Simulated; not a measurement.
# I-4 (COD entry) Al2CdS4, size series (112 atoms) in motion

How do the atoms of I-4 (COD entry) Al2CdS4, size series (112 atoms) move, and what local order do they keep?

Program: an electronic-structure code. Level of theory: Kohn-Sham DFT, PBE, PAW (set soft_2), plane waves. Results are calculated unless marked as measured.

## (1) The starting structure

The cell holds 112 atoms: 32 Al, 16 Cd and 64 S. Cell: a = 11.128 Å, b = 11.128 Å, c = 20.640 Å, α = 90.0°, β = 90.0°, γ = 90.0°. It derives from Al2CdS4 (I-4, COD entry), repeated 2×2×2. I-4 (COD entry) Al2CdS4 (cell 5.564, 5.564, 10.32, 90, 90, 90), 2 x 2 x 2 conventional cells; every coordinate displaced by a Gaussian of 0.08 Å.

What the set-up can't give: The Brillouin zone is sampled at Γ only, in a cell whose shortest periodic width is 11 Å.

## (2) Dynamics started at 300 K

A Nosé–Hoover thermostat steers the temperature while disturbing the dynamics little. The time step is 2.0 fs.

The input, input.yaml:

```yaml
crystal:
  lattice:
    - [11.128, 0.0, 0.0]
    - [0.0, 11.128, 0.0]
    - [0.0, 0.0, 20.64]
  atoms:
    - { symbol: Al, position: [0.00761, 0.25193, 0.1261] }
    - { symbol: Al, position: [0.24717, 0.99757, 0.37622] }
    - { symbol: Al, position: [0.01222, 0.00187, 0.99458] }
    - { symbol: Al, position: [0.24541, 0.24954, 0.24399] }
    - { symbol: Cd, position: [0.2492, 0.25611, 0.99879] }
    - { symbol: Cd, position: [0.99832, 0.99383, 0.25264] }
    - { symbol: S, position: [0.13999, 0.11753, 0.06518] }
    - { symbol: S, position: [0.38062, 0.38684, 0.05924] }
    - { symbol: S, position: [0.12336, 0.387, 0.43542] }
    - { symbol: S, position: [0.36543, 0.12688, 0.43403] }
    - { symbol: S, position: [0.36116, 0.36889, 0.3091] }
    - { symbol: S, position: [0.11665, 0.13245, 0.30517] }
    - { symbol: S, position: [0.37323, 0.1298, 0.18515] }
    - { symbol: S, position: [0.1304, 0.37355, 0.17767] }
    - { symbol: Al, position: [0.99817, 0.25574, 0.62531] }
    - { symbol: Al, position: [0.24261, 0.98746, 0.88007] }
    - { symbol: Al, position: [0.00519, 0.00063, 0.50764] }
    - { symbol: Al, position: [0.25757, 0.266, 0.75008] }
    - { symbol: Cd, position: [0.25418, 0.24919, 0.50582] }
    - { symbol: Cd, position: [0.99843, 0.99635, 0.74982] }
    - { symbol: S, position: [0.13143, 0.11549, 0.56248] }
    - { symbol: S, position: [0.36916, 0.37919, 0.5713] }
    - { symbol: S, position: [0.12607, 0.37157, 0.92929] }
    - { symbol: S, position: [0.37072, 0.12484, 0.93512] }
    - { symbol: S, position: [0.37637, 0.3793, 0.82221] }
    - { symbol: S, position: [0.11905, 0.12501, 0.81966] }
    - { symbol: S, position: [0.36959, 0.12584, 0.68518] }
    - { symbol: S, position: [0.1311, 0.37021, 0.67993] }
    - { symbol: Al, position: [0.99777, 0.74839, 0.12629] }
    - { symbol: Al, position: [0.27072, 0.48138, 0.37829] }
    - { symbol: Al, position: [0.00048, 0.50661, 0.00065] }
    - { symbol: Al, position: [0.26489, 0.74612, 0.24304] }
    - { symbol: Cd, position: [0.25763, 0.7473, 0.00141] }
    - { symbol: Cd, position: [0.99152, 0.50068, 0.24341] }
    - { symbol: S, position: [0.1337, 0.6271, 0.06759] }
    - { symbol: S, position: [0.37313, 0.88354, 0.06556] }
    - { symbol: S, position: [0.12212, 0.86333, 0.43775] }
    - { symbol: S, position: [0.37711, 0.6225, 0.43739] }
    - { symbol: S, position: [0.37033, 0.87165, 0.3141] }
    - { symbol: S, position: [0.12081, 0.63686, 0.31306] }
    - { symbol: S, position: [0.35913, 0.62447, 0.18928] }
    - { symbol: S, position: [0.1357, 0.87819, 0.17712] }
    - { symbol: Al, position: [0.0032, 0.74252, 0.62099] }
    - { symbol: Al, position: [0.25219, 0.49984, 0.87248] }
    - { symbol: Al, position: [0.99494, 0.50373, 0.50055] }
    - { symbol: Al, position: [0.25601, 0.75406, 0.74746] }
    - { symbol: Cd, position: [0.24591, 0.75671, 0.50138] }
    - { symbol: Cd, position: [0.99359, 0.49901, 0.75442] }
    - { symbol: S, position: [0.11097, 0.6163, 0.56557] }
    - { symbol: S, position: [0.3746, 0.8815, 0.56889] }
    - { symbol: S, position: [0.11098, 0.88011, 0.93394] }
    - { symbol: S, position: [0.38121, 0.62352, 0.93552] }
    - { symbol: S, position: [0.38235, 0.85505, 0.81063] }
    - { symbol: S, position: [0.12338, 0.63919, 0.81075] }
    - { symbol: S, position: [0.36624, 0.62215, 0.67874] }
    - { symbol: S, position: [0.12715, 0.87359, 0.6856] }
    - { symbol: Al, position: [0.50902, 0.24944, 0.12432] }
    - { symbol: Al, position: [0.74479, 0.99788, 0.37835] }
    - { symbol: Al, position: [0.49112, 0.00195, 0.00159] }
    - { symbol: Al, position: [0.75381, 0.2591, 0.24358] }
    - { symbol: Cd, position: [0.75161, 0.25241, 0.00218] }
    - { symbol: Cd, position: [0.49425, 0.99039, 0.24556] }
    - { symbol: S, position: [0.61764, 0.11992, 0.06652] }
    - { symbol: S, position: [0.87282, 0.38528, 0.06277] }
    - { symbol: S, position: [0.6038, 0.36183, 0.43487] }
    - { symbol: S, position: [0.87939, 0.12243, 0.43418] }
    - { symbol: S, position: [0.87438, 0.36981, 0.31568] }
    - { symbol: S, position: [0.61831, 0.12925, 0.31954] }
    - { symbol: S, position: [0.85242, 0.13026, 0.19035] }
    - { symbol: S, position: [0.62087, 0.37646, 0.18438] }
    - { symbol: Al, position: [0.50177, 0.23762, 0.63031] }
    - { symbol: Al, position: [0.74703, 0.00762, 0.88055] }
    - { symbol: Al, position: [0.49866, 0.00759, 0.50026] }
    - { symbol: Al, position: [0.75018, 0.23811, 0.75191] }
    - { symbol: Cd, position: [0.74641, 0.2582, 0.50308] }
    - { symbol: Cd, position: [0.49387, 0.997, 0.75118] }
    - { symbol: S, position: [0.62818, 0.12366, 0.56806] }
    - { symbol: S, position: [0.87444, 0.38419, 0.56339] }
    [... 28 atom lines left out ...]
    - { symbol: S, position: [0.63486, 0.87655, 0.94197] }
    - { symbol: S, position: [0.87646, 0.61635, 0.93347] }
    - { symbol: S, position: [0.87108, 0.87113, 0.81869] }
    - { symbol: S, position: [0.63156, 0.63244, 0.80873] }
    - { symbol: S, position: [0.86355, 0.63557, 0.68095] }
    - { symbol: S, position: [0.62703, 0.8746, 0.6856] }
kpoints:
  mp_grid: { grid: [1, 1, 1] }
hamiltonian:
  xc: pbe
scf:
  occupations: { method: fermi_dirac, width: 0.025 }
output:
  forces: true
md:
  timestep: 2.0
  n_steps: 101
  ensemble: nvt_nose_hoover
  temperature: 300
  initial_velocities: maxwell_boltzmann
  seed: 7766
```

Run with:

```sh
> dft run input.yaml --threads 8 --pin off --max-ram 15872MiB --backend cpu --events-out ev --progress --plain --runs-dir out
```

Numbers of over 12 decimals in the logs are rounded to 6 here.

The log of the run:

```text
Warning: md: disabling space-group detection — thermal motion breaks the input geometry's symmetry, so no spatial operation reduces the k-mesh or symmetrises the density; time reversal is kept, so that k and −k are solved as one point where they differ and the mesh holds both, and exact exchange and, on two spinor components, a DFT+U term hold to it where the run has them: [...]
Engine: dft, x86_64-unknown-linux-gnu
Pseudopotentials: kind: paw
Pseudopotential: Al, paw, valence charge 3, recommended cutoff 420 eV (normal), Al.paw
Pseudopotential: Cd, paw, valence charge 20, recommended cutoff 420 eV (normal), Cd.paw
Pseudopotential: S, paw, valence charge 6, recommended cutoff 420 eV (normal), S.paw
[... 5 lines on functional and potentials left out ...]
Crystal: 112 atoms, lattice volume = 2555.900 Å³
Basis set: ecut = 420 eV, 49985 PW (Γ), exchange–correlation on 150×150×288 points (8 copies of the dense FFT grid, shifted against one another)
Bands: 512, of which v1, the nominal top of the filled ones, is band 400 counted from 1 (399 counted from 0)
Symmetry: 1 space group operations
k-points: 1
[... 7 lines on functional and potentials left out ...]
Initial density: superposition of atomic densities (neutral atoms: chi_scale 0, normalization atom), corrected by the library's trained network
Initial wavefunctions: pseudopotential atomic-orbital guess
Functional: x = pbe(κ = 0.804, μ = 0.219515), c = pbe(β = 0.066725)
SCF iter   1: F=—  HF=-207095.852151 eV  |F-HF|=—  |Δ(HF+E_count)|=         —  Δρ=8.52e-4  dr2=2.47e-2  ethr=1.77e-3  ⟨swp⟩=6.0  Hψ=2025  notcnv=0  defer=46
preconditioner: auto → Resta (q_TF=auto, 2.248 Å⁻¹)  ε∞=4.5  [insulator: Δε(μ)=2.101 eV  Ē_g=10.227 eV  σ=0.025 eV  W_gap=1.00  n_scr=490 (ndim 8)  ℏωp=19.0 eV  f_vac=0.004  D(μ)=0.00/eV (n_scr^D=0)  ε∞_Penn≈4.5]
SCF iter   2: F=—  HF=-207095.886425 eV  |F-HF|=—  |Δ(HF+E_count)|=   3.43e-2  Δρ=4.67e-4  dr2=6.73e-3  ethr=3.08e-6  ⟨swp⟩=2.0  Hψ=925  notcnv=0  defer=95
SCF iter   3: F=—  HF=-207095.890330 eV  |F-HF|=—  |Δ(HF+E_count)|=   3.90e-3  Δρ=1.75e-4  dr2=9.04e-4  ethr=8.41e-7  ⟨swp⟩=2.0  Hψ=668  notcnv=0  defer=95
SCF iter   4: F=—  HF=-207095.890792 eV  |F-HF|=—  |Δ(HF+E_count)|=   4.62e-4  Δρ=5.97e-5  dr2=1.09e-4  ethr=1.13e-7  ⟨swp⟩=2.0  Hψ=673  notcnv=0  defer=95
SCF iter   5: F=—  HF=-207095.890992 eV  |F-HF|=—  |Δ(HF+E_count)|=   2.00e-4  Δρ=2.59e-5  dr2=1.53e-5  ethr=1.37e-8  ⟨swp⟩=2.0  Hψ=667  notcnv=0  defer=95
SCF iter   6: F=—  HF=-207095.889700 eV  |F-HF|=—  |Δ(HF+E_count)|=   1.29e-3  Δρ=6.96e-6  dr2=1.28e-6  ethr=1.92e-9  ⟨swp⟩=2.0  Hψ=802  notcnv=0  defer=95
SCF iter   7: F=—  HF=-207095.889702 eV  |F-HF|=—  |Δ(HF+E_count)|=   1.25e-6  Δρ=1.91e-6  dr2=1.33e-7  ethr=1.61e-10  ⟨swp⟩=2.0  Hψ=772  notcnv=0  defer=95
SCF iter   8: F=-207095.889702 eV  HF=-207095.889702 eV  |F-HF|=1.80e-9  |Δ(HF+E_count)|=   9.62e-8  Δρ=8.46e-7  dr2=2.27e-8  ethr=1.25e-11  ⟨swp⟩=3.0  Hψ=1316  notcnv=0
SCF 1 converged in 8 iterations: F = -207095.889702 eV  dr2 = 2.27e-8
  greatest PAW one-centre occupation: 1.000 electrons in one spin orbital (limit 2), on the Cd atom at site 102 (counted from 0), in its partial waves of l = 0
md step     0: t =     0.00 fs  T =   300.0 K  F+E_penalty+E_count = -207095.88970172 eV  E_kin = 4.304358 eV  conserved = -207091.58534376 eV  (8 SCF iters)
[... from here on, the SCF cycles and remarks between the steps are left out ...]
md step     1: t =     2.00 fs  T =   313.2 K  F+E_penalty+E_count = -207096.07957834 eV  E_kin = 4.493507 eV  conserved = -207091.58605187 eV  (7 SCF iters)
md step     2: t =     4.00 fs  T =   356.6 K  F+E_penalty+E_count = -207096.70610944 eV  E_kin = 5.116375 eV  conserved = -207091.58946850 eV  (7 SCF iters)
md step     3: t =     6.00 fs  T =   426.5 K  F+E_penalty+E_count = -207097.71515378 eV  E_kin = 6.118696 eV  conserved = -207091.59498456 eV  (7 SCF iters)
md step     4: t =     8.00 fs  T =   516.6 K  F+E_penalty+E_count = -207099.01905287 eV  E_kin = 7.412063 eV  conserved = -207091.60169480 eV  (7 SCF iters)
md step     5: t =    10.00 fs  T =   619.4 K  F+E_penalty+E_count = -207100.51037425 eV  E_kin = 8.886981 eV  conserved = -207091.60869815 eV  (4 SCF iters)
md step     6: t =    12.00 fs  T =   726.7 K  F+E_penalty+E_count = -207102.07595817 eV  E_kin = 10.426518 eV  conserved = -207091.61530011 eV  (3 SCF iters)
md step     7: t =    14.00 fs  T =   830.6 K  F+E_penalty+E_count = -207103.60833504 eV  E_kin = 11.917872 eV  conserved = -207091.62105248 eV  (3 SCF iters)
md step     8: t =    16.00 fs  T =   924.2 K  F+E_penalty+E_count = -207105.01348193 eV  E_kin = 13.260762 eV  conserved = -207091.62572811 eV  (4 SCF iters)
md step     9: t =    18.00 fs  T =  1001.7 K  F+E_penalty+E_count = -207106.21524047 eV  E_kin = 14.372901 eV  conserved = -207091.62925888 eV  (3 SCF iters)
md step    10: t =    20.00 fs  T =  1058.9 K  F+E_penalty+E_count = -207107.15724533 eV  E_kin = 15.193192 eV  conserved = -207091.63167022 eV  (7 SCF iters)
md step    11: t =    22.00 fs  T =  1093.1 K  F+E_penalty+E_count = -207107.80318350 eV  E_kin = 15.683263 eV  conserved = -207091.63303627 eV  (4 SCF iters)
md step    12: t =    24.00 fs  T =  1103.1 K  F+E_penalty+E_count = -207108.13596819 eV  E_kin = 15.827648 eV  conserved = -207091.63346242 eV  (3 SCF iters)
md step    13: t =    26.00 fs  T =  1089.5 K  F+E_penalty+E_count = -207108.15615181 eV  E_kin = 15.632697 eV  conserved = -207091.63306717 eV  (3 SCF iters)
md step    14: t =    28.00 fs  T =  1054.1 K  F+E_penalty+E_count = -207107.87980816 eV  E_kin = 15.124157 eV  conserved = -207091.63196182 eV  (4 SCF iters)
md step    15: t =    30.00 fs  T =   999.7 K  F+E_penalty+E_count = -207107.33625219 eV  E_kin = 14.343667 eV  conserved = -207091.63022183 eV  (3 SCF iters)
md step    16: t =    32.00 fs  T =   930.1 K  F+E_penalty+E_count = -207106.56614811 eV  E_kin = 13.344862 eV  conserved = -207091.62785550 eV  (3 SCF iters)
md step    17: t =    34.00 fs  T =   849.6 K  F+E_penalty+E_count = -207105.62045973 eV  E_kin = 12.190018 eV  conserved = -207091.62481721 eV  (3 SCF iters)
md step    18: t =    36.00 fs  T =   763.0 K  F+E_penalty+E_count = -207104.56010710 eV  E_kin = 10.947801 eV  conserved = -207091.62107938 eV  (4 SCF iters)
md step    19: t =    38.00 fs  T =   675.5 K  F+E_penalty+E_count = -207103.45539285 eV  E_kin = 9.691782 eV  conserved = -207091.61674144 eV  (3 SCF iters)
md step    20: t =    40.00 fs  T =   592.3 K  F+E_penalty+E_count = -207102.38381916 eV  E_kin = 8.498521 eV  conserved = -207091.61210892 eV  (7 SCF iters)
md step    21: t =    42.00 fs  T =   518.8 K  F+E_penalty+E_count = -207101.42510228 eV  E_kin = 7.443689 eV  conserved = -207091.60770779 eV  (4 SCF iters)
md step    22: t =    44.00 fs  T =   459.7 K  F+E_penalty+E_count = -207100.65290766 eV  E_kin = 6.595190 eV  conserved = -207091.60425722 eV  (3 SCF iters)
md step    23: t =    46.00 fs  T =   418.4 K  F+E_penalty+E_count = -207100.12400414 eV  E_kin = 6.003627 eV  conserved = -207091.60251845 eV  (3 SCF iters)
[...]
md step    94: t =   188.00 fs  T =   503.7 K  F+E_penalty+E_count = -207107.10515765 eV  E_kin = 7.227231 eV  conserved = -207091.63276455 eV  (3 SCF iters)
md step    95: t =   190.00 fs  T =   521.2 K  F+E_penalty+E_count = -207107.43326370 eV  E_kin = 7.477674 eV  conserved = -207091.63377284 eV  (4 SCF iters)
md step    96: t =   192.00 fs  T =   534.5 K  F+E_penalty+E_count = -207107.70624265 eV  E_kin = 7.668493 eV  conserved = -207091.63465258 eV  (3 SCF iters)
md step    97: t =   194.00 fs  T =   542.8 K  F+E_penalty+E_count = -207107.91233661 eV  E_kin = 7.788533 eV  conserved = -207091.63525167 eV  (3 SCF iters)
md step    98: t =   196.00 fs  T =   545.8 K  F+E_penalty+E_count = -207108.04431142 eV  E_kin = 7.831378 eV  conserved = -207091.63549249 eV  (4 SCF iters)
md step    99: t =   198.00 fs  T =   543.4 K  F+E_penalty+E_count = -207108.10050182 eV  E_kin = 7.796304 eV  conserved = -207091.63541738 eV  (3 SCF iters)
md step   100: t =   200.00 fs  T =   535.8 K  F+E_penalty+E_count = -207108.08411348 eV  E_kin = 7.687539 eV  conserved = -207091.63516692 eV  (7 SCF iters)
md step   101: t =   202.00 fs  T =   523.6 K  F+E_penalty+E_count = -207108.00107426 eV  E_kin = 7.512100 eV  conserved = -207091.63490028 eV  (7 SCF iters)
SCF converged after 7 iterations
Free energy (F): -207108.001074 eV
Harris-Foulkes:  -207108.001074 eV  (|F-HF|=1.73e-8)
Internal energy: -207108.001074 eV  (E = F + TS)
E sigma→0 (E₀):  -207108.001074 eV
Fermi energy:    5.746401 eV
--- Per-component energies (eV) ---
  E_band       = -9130.534851
  E_kinetic    = 15678.223233
  E_local      = -84662.029349  (includes V_loc(G=0)·N_el)
  E_nonlocal   = 2679.197477
  E_hartree    = 38166.813208
  E_xc         = -10323.342274
  E_vxc        = -10078.141421  (∫ρ·V_xc dr)
  E_paw        = -118712.794721  (= ΣΔE_a)
  E_vpaw       = -9081.429710  (= ΣTr[D̂ρ^β])
  E_aug_tail   = 0.000256  (compensation charges beyond the density's cutoff)
  E_ewald      = -49934.068904
  E_smearing   = -0.000000  (= −TS)
  E_closure    = -0.000000  (closes the sum)
  Σ components = -207108.001074   (vs F -207108.001074, Δ=0.00e0)
--- Forces (eV/Å), atoms counted from 1 ---
  atom   1  Al     0.81031935     0.21942189     0.48938087
  atom   2  Al     0.68320638    -0.57521215     0.80103609
  atom   3  Al     2.01816311    -0.68494593     0.44622285
  atom   4  Al    -0.05389170    -0.03673324     0.78887780
  atom   5  Cd     0.19215108     0.01089616    -0.08905369
  atom   6  Cd     0.49231775    -0.22884742     0.47522260
  atom   7  S     -0.08425000    -0.30579454    -0.34491757
  atom   8  S     -0.31469475     0.35606153    -0.37692096
  atom   9  S      0.49998040    -0.20938588    -0.83972850
  atom  10  S     -0.47924201    -1.11860643    -0.32857068
  atom  11  S      0.14959650     1.29334764     0.40272005
  atom  12  S     -0.66441884     0.22845059    -1.10181031
  atom  13  S      0.63308235     0.05185198    -0.72263669
  atom  14  S     -0.13145742    -0.54111087    -0.91377593
[...]
atom 111  S     -0.45482807     0.59441127     0.24585068
  atom 112  S      0.32916347    -0.50326196     0.40501707
  max |Σ_I F_I| component: 3.65e-5 eV/Å
--- MD trajectory: 101 steps, t = 0.0 → 202.0 fs ---
  final state: T = 523.6 K   F+E_penalty+E_count = -207108.00107426 eV   E_kin = 7.512100 eV
  conserved energy: peak-to-peak 5.015e-2 eV (4.478e-4 eV/atom) over 202.0 fs
```

Elapsed: 7.5 min, on 8 threads of Intel Xeon 6975P-C (Granite Rapids), shared host; peak memory 3.9 GiB.

Reading the cycles: dr2 is the Hartree energy of the density residual (eV), the measure of convergence; HF is the Harris–Foulkes estimate of the energy, which meets the free energy F at convergence.

The program notes that it switched symmetry off.

Rows from the run:

```csv
time (fs),T (K),potential (meV/atom),conserved (meV/atom)
0.0,300,0.0,0.00
14.0,831,-68.9,-0.32
26.0,1090,-109.5,-0.43
40.0,592,-58.0,-0.24
54.0,431,-41.2,-0.26
68.0,570,-62.7,-0.34
80.0,623,-73.9,-0.29
94.0,667,-87.3,-0.40
108.0,401,-59.8,-0.28
122.0,410,-64.6,-0.30
134.0,609,-94.3,-0.39
148.0,595,-99.9,-0.43
162.0,337,-72.2,-0.33
176.0,365,-79.0,-0.38
188.0,504,-100.1,-0.42
202.0,524,-108.1,-0.44
```

Mean square displacement from the first frame to the last: Al 0.046 Å², Cd 0.050 Å², S 0.053 Å².

Mean square displacement against time lag:

```csv
time lag (fs),Al (Å²),Cd (Å²),S (Å²)
2.0,1.8e-4,1.8e-5,2.1e-4
6.0,0.00158,1.6e-4,0.00191
10.0,0.00429,4.4e-4,0.00523
14.0,0.00808,8.5e-4,0.0100
22.0,0.0175,0.00203,0.0228
26.0,0.0223,0.00278,0.0300
30.0,0.0267,0.00363,0.0374
34.0,0.0302,0.00455,0.0444
38.0,0.0327,0.00553,0.0509
42.0,0.0342,0.00656,0.0564
46.0,0.0345,0.00762,0.0609
56.0,0.0321,0.0103,0.0673
60.0,0.0305,0.0114,0.0679
64.0,0.0289,0.0125,0.0675
68.0,0.0276,0.0135,0.0663
72.0,0.0268,0.0145,0.0645
76.0,0.0267,0.0154,0.0621
80.0,0.0273,0.0163,0.0594
88.0,0.0309,0.0180,0.0536
92.0,0.0338,0.0187,0.0508
96.0,0.0371,0.0195,0.0484
102.0,0.0421,0.0205,0.0455
```

Over the second half of 202 fs the temperature averages 468 K with swings of 104 K r.m.s. The conserved energy stays within 0.45 meV/atom, peak to peak. From first frame to last S has the largest mean square displacement, 0.053 Å² at the end; the farthest move is 0.49 Å. The mean temperature of 468 K lies well off the 300 K of the input, so the thermostat hasn't yet brought the run to equilibrium. The run spans 0.20 ps, too short for its means to be equilibrium values.

## (3) Local order late in the run

The g(r) is a mean over the second half; what follows it is taken at the last frame.

Density 3.06 g/cm³, 22.82 Å³ an atom.

Mean of 14 frames. Pair distribution functions g(r), in bins of 0.2 Å:

```csv
r (Å),total,S-S,S-Al,S-Cd,Al-Al,Al-Cd,Cd-Cd
2.00,0.03,0.00,0.09,0.00,0.00,0.00,0.00
2.20,2.55,0.00,7.81,0.00,0.00,0.00,0.00
2.40,1.92,0.00,4.29,3.17,0.00,0.00,0.00
2.60,0.98,0.00,0.10,5.81,0.00,0.00,0.00
2.80,0.12,0.00,0.00,0.75,0.00,0.00,0.00
3.00,0.00,0.00,0.00,0.00,0.00,0.00,0.00
3.20,0.00,0.00,0.00,0.00,0.00,0.00,0.00
3.40,0.32,0.98,0.00,0.00,0.00,0.00,0.00
3.60,1.37,3.38,0.00,0.02,1.49,1.72,0.00
3.80,2.73,4.53,0.00,0.17,6.22,8.77,0.00
4.00,1.46,2.13,0.04,1.11,1.12,5.93,0.00
4.20,1.16,1.40,1.13,1.73,0.01,0.61,0.00
4.40,1.59,0.48,2.96,2.88,0.00,0.00,0.00
4.60,1.54,0.09,2.99,3.26,0.00,0.00,0.00
4.80,0.74,0.01,1.92,0.63,0.00,0.15,0.00
5.00,0.25,0.35,0.21,0.02,0.00,0.76,0.00
5.20,0.31,0.68,0.00,0.00,0.03,1.04,0.23
5.40,0.47,0.80,0.06,0.01,1.18,0.43,2.50
5.60,1.03,1.14,0.88,0.49,2.44,0.02,4.42
5.80,1.23,0.27,1.82,2.96,0.47,0.00,0.94
6.00,0.78,0.03,1.42,1.83,0.00,0.00,0.23
6.20,0.55,0.43,1.00,0.24,0.17,0.01,1.30
6.40,1.23,2.23,0.30,0.03,3.31,0.19,5.44
6.60,1.67,2.50,0.59,0.37,4.50,1.94,3.98
6.80,1.65,2.08,0.99,0.68,3.28,2.90,1.17
7.00,1.19,1.17,1.82,0.81,0.38,0.57,0.09
7.20,0.82,0.46,1.41,1.29,0.00,0.05,0.00
7.40,0.64,0.59,0.45,1.35,0.00,1.00,0.00
```

Bonds by pair of elements; cutoffs follow the first minimum of g(r), held within bounds set by covalent radii, and pairs that aren't listed don't count as bonded:

```csv
pair A-B,cutoff (Å),bonds,mean length (Å),spread (Å),shortest (Å),B about A,A about B
S-Al,2.88,128,2.29,0.07,2.06,2,4
S-Cd,3.18,64,2.55,0.073,2.40,1,4
```

How many atoms have how many bonded neighbours:

```csv
element,mean,3,4
Al,4,0,32
Cd,4,0,16
S,3,64,0
```

Bond angles (no mean is given where the spread exceeds 20°):

```csv
angle,count,mean (°),spread (°)
S-Al-S,192,110,5.5
Al-S-Cd,128,106,4.5
S-Cd-S,96,109,5.3
Al-S-Al,64,112,3.1
```

Rings of the network by King's shortest-path rule, up to 12 atoms, one path for each pair of neighbours; H, halogens, alkali and alkaline-earth atoms are left out, and the last column divides by all other atoms, bonded or not:

```csv
ring size (atoms),rings,per network atom
6,64,0.571
8,32,0.286
```

First main peaks of g(r), for some of the pairs, lie near 3.68 Å (S-S), 2.24 Å (S-Al), 2.61 Å (S-Cd), 3.79 Å (Al-Al) and 3.86 Å (Al-Cd). Counting bonds as in the table, all Al atoms have 4, all Cd atoms have 4 and all S atoms have 3 bonded neighbours. The S-Al-S angle averages 110° with a spread of 6°. Rings of 6 atoms are the most common (67 % of those counted); sizes run from 6 to 8.

(Part 1 of 2 ends here.)

[Logs are printed without paths, hosts, clocks, repeated set-up lines and the standing remarks that a program may print on its own settings, such as how far it seeks lower states.]

[Hosts, paths, dates, database ids (printed as entryN), source tags and the programs' standing remarks are cut or masked in the printed files.]
